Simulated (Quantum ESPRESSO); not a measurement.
# Grüneisen parameters and expansion of LiCl (Fm-3m), part 2 of 8

Wanted: mode Grüneisen parameters of LiCl and a free-energy fit over volumes.

Measurements to reproduce:
- volume expansion coefficient 131.4 1e-6/K and heat capacity C_P per formula unit 48.1 J/mol/K near room temperature (given in “High-Throughput Prediction of Finite-Temperature Properties using the Quasi-Harmonic Approximation”, 2016, arXiv:1603.06924)
- volume expansion coefficient 131.1 1e-6/K near room temperature (given in “Descriptors for thermal expansion in solids”, 2017, arXiv:1701.03966)

Quantum ESPRESSO 7.5; DFT LDA, scalar-relativistic, plane waves, GBRV ultrasoft pseudopotentials.

So far. Step 2 (Probe on a coarse mesh): The start is under -3.3 GPa at this level and looks like an insulator or semiconductor on this mesh.

The database entry behind the starting cell differs from later determinations by our own check (0.1 to 0.3 % short, probably kX units), so it need not match the best structure at ambient conditions.

## Step 3: Finding the static equilibrium

Phonons are second derivatives about a minimum, so cell and atoms are relaxed first, inside the symmetry of the start.

relax.in

```
&CONTROL
  calculation   = 'vc-relax'
  prefix        = 'x'
  outdir        = './tmp'
  pseudo_dir    = './pseudo'
  tprnfor       = .true.
  tstress       = .true.
  forc_conv_thr = 2.0d-05
  etot_conv_thr = 1.0d-07
  nstep         = 40
/
&SYSTEM
  ibrav       = 0
  nat         = 2
  ntyp        = 2
  ecutwfc     = 45.0
  ecutrho     = 270.0
  occupations = 'fixed'
  nbnd        = 7
/
&ELECTRONS
  conv_thr         = 1.0d-11
  mixing_beta      = 0.7
  electron_maxstep = 100
/
&IONS
/
&CELL
  press_conv_thr = 0.1
/
ATOMIC_SPECIES
 Li      6.9400  Li.upf
 Cl     35.4500  Cl.upf
CELL_PARAMETERS angstrom
     0.000000000    2.564770000    2.564770000
     2.564770000    0.000000000    2.564770000
     2.564770000    2.564770000    0.000000000
ATOMIC_POSITIONS crystal
 Li     0.000000000   0.000000000   0.000000000
 Cl     0.500000000   0.500000000   0.500000000
K_POINTS automatic
 8 8 8 0 0 0
```

Launch:

```
$ OMP_NUM_THREADS=1 mpirun -n 4 pw.x -nk 4 -in relax.in > relax.out
```

Output:

```text
[banner, memory and clock lines left out]
Program PWSCF v.7.5

     Message from routine setup:
     using ibrav=0 with symmetry is DISCOURAGED, use correct ibrav instead

     G-vector sticks info

     bravais-lattice index     =            0
     lattice parameter (alat)  =       6.8543  a.u.
     unit-cell volume          =     227.7046 (a.u.)^3
     number of atoms/cell      =            2
     number of atomic types    =            2
     number of electrons       =        10.00
     number of Kohn-Sham states=            7
     kinetic-energy cutoff     =      45.0000  Ry
     charge density cutoff     =     270.0000  Ry
     scf convergence threshold =      1.0E-11
     mixing beta               =       0.7000
     number of iterations used =            8  plain     mixing
     energy convergence thresh.=      1.0E-07
     force convergence thresh. =      2.0E-05
     press convergence thresh. =      1.0E-01
     Exchange-correlation=  SLA  PZ   NOGX NOGC
                           (   1   1   0   0   0   0   0)
     nstep                     =           40

     celldm(1)=   6.854287  celldm(2)=   0.000000  celldm(3)=   0.000000
     celldm(4)=   0.000000  celldm(5)=   0.000000  celldm(6)=   0.000000

     crystal axes: (cart. coord. in units of alat)
               a(1) = (   0.000000   0.707107   0.707107 )
               a(2) = (   0.707107   0.000000   0.707107 )
               a(3) = (   0.707107   0.707107   0.000000 )

     reciprocal axes: (cart. coord. in units 2 pi/alat)
               b(1) = ( -0.707107  0.707107  0.707107 )
               b(2) = (  0.707107 -0.707107  0.707107 )
               b(3) = (  0.707107  0.707107 -0.707107 )

     PseudoPot. # 1 for Li read from file:
     ./pseudo/Li.upf
     Pseudo is Ultrasoft, Zval =  3.0
     Using radial grid of  751 points,  5 beta functions with:
                l(1) =   0
                l(2) =   0
                l(3) =   0
                l(4) =   1
                l(5) =   1
     Q(r) pseudized with 10 coefficients,  rinner =    1.150   1.150   1.150

     PseudoPot. # 2 for Cl read from file:
     ./pseudo/Cl.upf
     Pseudo is Ultrasoft + core correction, Zval =  7.0
     Using radial grid of  909 points,  6 beta functions with:
                l(1) =   0
                l(2) =   0
                l(3) =   1
                l(4) =   1
                l(5) =   2
                l(6) =   2
     Q(r) pseudized with  8 coefficients,  rinner =    1.300   1.300   1.300
                                                       1.300   1.300

     atomic species   valence    mass     pseudopotential
     Li                3.00     6.94000     Li( 1.00)
     Cl                7.00    35.45000     Cl( 1.00)

     48 Sym. Ops., with inversion, found

   Cartesian axes

     site n.     atom                  positions (alat units)
         1        Li     tau(   1) = (   0.0000000   0.0000000   0.0000000  )
         2        Cl     tau(   2) = (   0.7071068   0.7071068   0.7071068  )

     number of k points=    29
                       cart. coord. in units 2pi/alat
        k(    1) = (   0.0000000   0.0000000   0.0000000), wk =   0.0039062
        k(    2) = (   0.0883883   0.0883883  -0.0883883), wk =   0.0312500
        k(    3) = (   0.1767767   0.1767767  -0.1767767), wk =   0.0312500
        k(    4) = (   0.2651650   0.2651650  -0.2651650), wk =   0.0312500
        k(    5) = (  -0.3535534  -0.3535534   0.3535534), wk =   0.0156250
        k(    6) = (   0.1767767   0.0000000   0.0000000), wk =   0.0234375
        k(    7) = (   0.2651650   0.0883883  -0.0883883), wk =   0.0937500
        k(    8) = (   0.3535534   0.1767767  -0.1767767), wk =   0.0937500
        k(    9) = (  -0.2651650  -0.4419417   0.4419417), wk =   0.0937500
        k(   10) = (  -0.1767767  -0.3535534   0.3535534), wk =   0.0937500
        k(   11) = (  -0.0883883  -0.2651650   0.2651650), wk =   0.0937500
        k(   12) = (   0.0000000  -0.1767767   0.1767767), wk =   0.0468750
        k(   13) = (   0.3535534   0.0000000   0.0000000), wk =   0.0234375
        k(   14) = (   0.4419417   0.0883883  -0.0883883), wk =   0.0937500
        k(   15) = (  -0.1767767  -0.5303301   0.5303301), wk =   0.0937500
        k(   16) = (  -0.0883883  -0.4419417   0.4419417), wk =   0.0937500
[...]
Dense  grid:    16889 G-vectors     FFT dimensions: (  36,  36,  36)

     Smooth grid:     9377 G-vectors     FFT dimensions: (  30,  30,  30)

     Initial potential from superposition of free atoms

     starting charge       9.5492, renormalised to      10.0000

     negative rho (up, down):  1.536E-02 0.000E+00
     Starting wfcs are    9 randomized atomic wfcs

     per-process dynamical memory:    21.1 Mb

     Self-consistent Calculation

     iteration #  1     ecut=    45.00 Ry     beta= 0.70
     Davidson diagonalization with overlap
     ethr =  1.00E-02,  avg # of iterations =  3.9

     Threshold (ethr) on eigenvalues was too large:
     Diagonalizing with lowered threshold

     Davidson diagonalization with overlap
     ethr =  1.82E-04,  avg # of iterations =  3.5

     negative rho (up, down):  1.431E-02 0.000E+00

     total energy              =     -47.85572155 Ry
     estimated scf accuracy    <       0.02036199 Ry

     iteration #  2     ecut=    45.00 Ry     beta= 0.70
     Davidson diagonalization with overlap
     ethr =  2.04E-04,  avg # of iterations =  1.8

     negative rho (up, down):  1.422E-02 0.000E+00

     total energy              =     -47.85712080 Ry
     estimated scf accuracy    <       0.00102721 Ry

     iteration #  3     ecut=    45.00 Ry     beta= 0.70
     Davidson diagonalization with overlap
     ethr =  1.03E-05,  avg # of iterations =  6.3

     negative rho (up, down):  1.418E-02 0.000E+00

     total energy              =     -47.85746222 Ry
     estimated scf accuracy    <       0.00004553 Ry

     iteration #  4     ecut=    45.00 Ry     beta= 0.70
     Davidson diagonalization with overlap
     c_bands:  1 eigenvalues not converged
     ethr =  4.55E-07,  avg # of iterations =  5.2

     negative rho (up, down):  1.417E-02 0.000E+00

     total energy              =     -47.85748416 Ry
     estimated scf accuracy    <       0.00000160 Ry

     iteration #  5     ecut=    45.00 Ry     beta= 0.70
     Davidson diagonalization with overlap
     ethr =  1.60E-08,  avg # of iterations =  5.2

     negative rho (up, down):  1.416E-02 0.000E+00

     total energy              =     -47.85748665 Ry
     estimated scf accuracy    <       0.00000013 Ry

     iteration #  6     ecut=    45.00 Ry     beta= 0.70
[...]
Using radial grid of  909 points,  6 beta functions with:
                l(1) =   0
                l(2) =   0
                l(3) =   1
                l(4) =   1
                l(5) =   2
                l(6) =   2
     Q(r) pseudized with  8 coefficients,  rinner =    1.300   1.300   1.300
                                                       1.300   1.300

     atomic species   valence    mass     pseudopotential
     Li                3.00     6.94000     Li( 1.00)
     Cl                7.00    35.45000     Cl( 1.00)

     48 Sym. Ops., with inversion, found

   Cartesian axes

     site n.     atom                  positions (alat units)
         1        Li     tau(   1) = (   0.0000000  -0.0000000  -0.0000000  )
         2        Cl     tau(   2) = (   0.6842513   0.6842513   0.6842513  )

     number of k points=    29
                       cart. coord. in units 2pi/alat
[...]
k(   22) = (   0.3653629   0.1826814  -0.0000000), wk =   0.0937500
        k(   23) = (  -0.2740221  -0.4567036   0.6393850), wk =   0.1875000
        k(   24) = (  -0.1826814  -0.3653629   0.5480443), wk =   0.0937500
        k(   25) = (  -0.1826814  -0.5480443   0.7307257), wk =   0.0937500
        k(   26) = (  -0.0913407  -0.4567036   0.6393850), wk =   0.1875000
        k(   27) = (   0.0000000  -0.3653629   0.5480443), wk =   0.0937500
        k(   28) = (  -0.7307257   0.1826814   0.0000000), wk =   0.0468750
        k(   29) = (  -0.7307257   0.3653629  -0.0000000), wk =   0.0234375

     Dense  grid:    15473 G-vectors     FFT dimensions: (  36,  36,  36)

     Smooth grid:     8393 G-vectors     FFT dimensions: (  30,  30,  30)

     Initial potential from superposition of free atoms

     starting charge       9.5492, renormalised to      10.0000

[...]
Starting wfcs are    9 randomized atomic wfcs

     per-process dynamical memory:    36.0 Mb

     Self-consistent Calculation

[...]
c_bands:  1 eigenvalues not converged
     c_bands:  1 eigenvalues not converged
     c_bands:  1 eigenvalues not converged
     c_bands:  2 eigenvalues not converged
     c_bands:  1 eigenvalues not converged
[...]
total energy              =     -47.85971208 Ry
[...]
iteration #  3     ecut=    45.00 Ry     beta= 0.70
     Davidson diagonalization with overlap
     ethr =  8.95E-06,  avg # of iterations =  3.6

[...]
total energy              =     -47.86001378 Ry
     estimated scf accuracy    <       0.00002755 Ry

     iteration #  4     ecut=    45.00 Ry     beta= 0.70
     Davidson diagonalization with overlap
     ethr =  2.75E-07,  avg # of iterations =  3.6

[...]
total energy              =     -47.86002301 Ry
     estimated scf accuracy    <       0.00000149 Ry

     iteration #  5     ecut=    45.00 Ry     beta= 0.70
     Davidson diagonalization with overlap
     ethr =  1.49E-08,  avg # of iterations =  4.4

     negative rho (up, down):  1.416E-02 0.000E+00

     total energy              =     -47.86002393 Ry
     estimated scf accuracy    <       0.00000005 Ry

     iteration #  6     ecut=    45.00 Ry     beta= 0.70
     Davidson diagonalization with overlap
     ethr =  4.76E-10,  avg # of iterations =  5.0

     negative rho (up, down):  1.416E-02 0.000E+00

     total energy              =     -47.86002400 Ry
     estimated scf accuracy    <          4.7E-09 Ry

     iteration #  7     ecut=    45.00 Ry     beta= 0.70
     Davidson diagonalization with overlap
     ethr =  4.74E-11,  avg # of iterations =  3.1

     negative rho (up, down):  1.416E-02 0.000E+00

     total energy              =     -47.86002400 Ry
     estimated scf accuracy    <          1.6E-10 Ry

     iteration #  8     ecut=    45.00 Ry     beta= 0.70
     Davidson diagonalization with overlap
     ethr =  1.64E-12,  avg # of iterations =  5.7

     negative rho (up, down):  1.416E-02 0.000E+00

     total energy              =     -47.86002400 Ry
     estimated scf accuracy    <          1.3E-12 Ry

     iteration #  9     ecut=    45.00 Ry     beta= 0.70
     Davidson diagonalization with overlap
     ethr =  1.00E-13,  avg # of iterations =  3.4

     negative rho (up, down):  1.416E-02 0.000E+00

     total energy              =     -47.86002400 Ry
     estimated scf accuracy    <          5.2E-12 Ry

     iteration # 10     ecut=    45.00 Ry     beta= 0.70
     Davidson diagonalization with overlap
     ethr =  1.00E-13,  avg # of iterations =  2.0

     negative rho (up, down):  1.416E-02 0.000E+00

     End of self-consistent calculation

          k = 0.0000 0.0000 0.0000 (  1067 PWs)   bands (ev):

[...]
k = 0.2740 0.2740-0.2740 (  1050 PWs)   bands (ev):

[...]
k = 0.1827 0.0000-0.0000 (  1038 PWs)   bands (ev):

[...]
k = 0.2740 0.0913-0.0913 (  1046 PWs)   bands (ev):

[...]
k = 0.3654 0.1827-0.1827 (  1047 PWs)   bands (ev):

[...]
k = 0.3654 0.0000-0.0000 (  1062 PWs)   bands (ev):

[...]
k = 0.4567 0.0913-0.0913 (  1048 PWs)   bands (ev):

[...]
k =-0.0000-0.3654 0.3654 (  1049 PWs)   bands (ev):

[...]
k = 0.5480 0.0000-0.0000 (  1042 PWs)   bands (ev):

[...]
k =-0.0913-0.6394 0.6394 (  1048 PWs)   bands (ev):

[...]
k =-0.0000-0.5480 0.5480 (  1063 PWs)   bands (ev):

[...]
k =-0.7307-0.0000 0.0000 (  1034 PWs)   bands (ev):

[...]
k = 0.3654 0.1827-0.0000 (  1046 PWs)   bands (ev):

   -39.9305 -10.8206   0.2611   1.2939   1.9515  10.9760  11.8089

          k =-0.2740-0.4567 0.6394 (  1049 PWs)   bands (ev):

   -39.9289 -10.5841  -0.3790   0.8764   1.7631  10.6631  11.5300

          k =-0.1827-0.3654 0.5480 (  1058 PWs)   bands (ev):

   -39.9283 -10.4790  -0.6658   0.7635   1.6573  10.4295  11.4954

          k =-0.1827-0.5480 0.7307 (  1051 PWs)   bands (ev):

   -39.9284 -10.4699  -0.5264   0.7950   1.3172  10.8915  11.2142

          k =-0.0913-0.4567 0.6394 (  1056 PWs)   bands (ev):

   -39.9277 -10.3608  -0.5359   0.2446   1.2740  10.8526  12.2347

          k = 0.0000-0.3654 0.5480 (  1054 PWs)   bands (ev):

   -39.9280 -10.4112  -0.2417   0.0028   1.4795  10.9471  12.2157

          k =-0.7307 0.1827 0.0000 (  1058 PWs)   bands (ev):

   -39.9275 -10.3054  -0.8760   0.6053   1.0587  10.6540  10.9584

          k =-0.7307 0.3654-0.0000 (  1048 PWs)   bands (ev):

   -39.9275 -10.3126  -0.2161  -0.2161   1.0949  11.9963  12.3670

     highest occupied, lowest unoccupied level (ev):     2.3610    8.8492

!    total energy              =     -47.86002400 Ry
     estimated scf accuracy    <          5.5E-16 Ry

     The total energy is the sum of the following terms:
     one-electron contribution =      -8.96089204 Ry
     hartree contribution      =       7.05477853 Ry
     xc contribution           =     -12.72500350 Ry
     ewald contribution        =     -33.22890700 Ry

     convergence has been achieved in  10 iterations

     negative rho (up, down):  1.416E-02 0.000E+00

     Forces acting on atoms (cartesian axes, Ry/au):

     atom    1 type  1   force =    -0.00000000   -0.00000000    0.00000000
     atom    2 type  2   force =    -0.00000000   -0.00000000    0.00000000

     Total force =     0.000000     Total SCF correction =     0.000000

     Computing stress (Cartesian axis) and pressure

     negative rho (up, down):  1.416E-02 0.000E+00
          total   stress  (Ry/bohr**3)                   (kbar)     P=        0.04
   0.00000027  -0.00000000  -0.00000000            0.04       -0.00       -0.00
  -0.00000000   0.00000027  -0.00000000           -0.00        0.04       -0.00
  -0.00000000  -0.00000000   0.00000027           -0.00       -0.00        0.04

     XML data file, charge density, pseudopotentials, collected wavefunctions
```

Run time: 8.1 s. Hardware: 4 MPI ranks of Intel Xeon 6975P-C (Granite Rapids), shared host; 32 s of CPU time.

Step by step:

| step | energy less that of the first step (eV) | largest force (eV/Å) | volume (Å³) |
| --- | --- | --- | --- |
| 1 | 0.0000 | 0.0000 | 33.74 |
| 2 | -0.0105 | 0.0000 | 33.19 |
| 3 | -0.0230 | 0.0000 | 32.36 |
| 4 | -0.0336 | 0.0000 | 31.15 |
| 5 | -0.0349 | 0.0000 | 30.51 |
| 6 | -0.0349 | 0.0000 | 30.58 |
| 7 | -0.0349 | 0.0000 | 30.58 |
| 8 | -0.0345 | 0.0000 | 30.58 |

| conventional cell, symmetrised | before | after | change |
| --- | --- | --- | --- |
| a (Å) | 5.130 | 4.964 | -3.2 % |
| b (Å) | 5.130 | 4.964 | -3.2 % |
| c (Å) | 5.130 | 4.964 | -3.2 % |
| volume (Å³/atom) | 16.87 | 15.29 | -9.4 % |

Final coordinates:

```cif
data_structure
_symmetry_space_group_name_H-M 'P 1'
_symmetry_Int_Tables_number 1
_cell_length_a 3.5099
_cell_length_b 3.5099
_cell_length_c 3.5099
_cell_angle_alpha 60.000
_cell_angle_beta 60.000
_cell_angle_gamma 60.000
_cell_volume 30.58
loop_
_atom_site_label
_atom_site_type_symbol
_atom_site_fract_x
_atom_site_fract_y
_atom_site_fract_z
_atom_site_occupancy
Li1 Li 0.00000 0.00000 0.00000 1
Cl2 Cl 0.50000 0.50000 0.50000 1
```

Numbers from this step:

```yaml
volume_per_atom: 15.29 Å³
pressure: 0.004 GPa
gap_on_the_k_mesh: 6.488 eV
```

After the last step pw.x solved the final cell once more on a basis chosen for it, which moves the energy without moving the atoms.

(Continued in part 3 of 8.)

[Logs are printed without paths, hosts, clocks, repeated set-up lines and the standing remarks that a program may print on its own settings, such as how far it seeks lower states.]

[Hosts, paths, dates, database ids (printed as entryN), source tags and the programs' standing remarks are cut or masked in the printed files.]

[A step with changed settings may run another functional than the one named; its input shows which.]

[Of the runs on displaced cells, only some may be shown.]
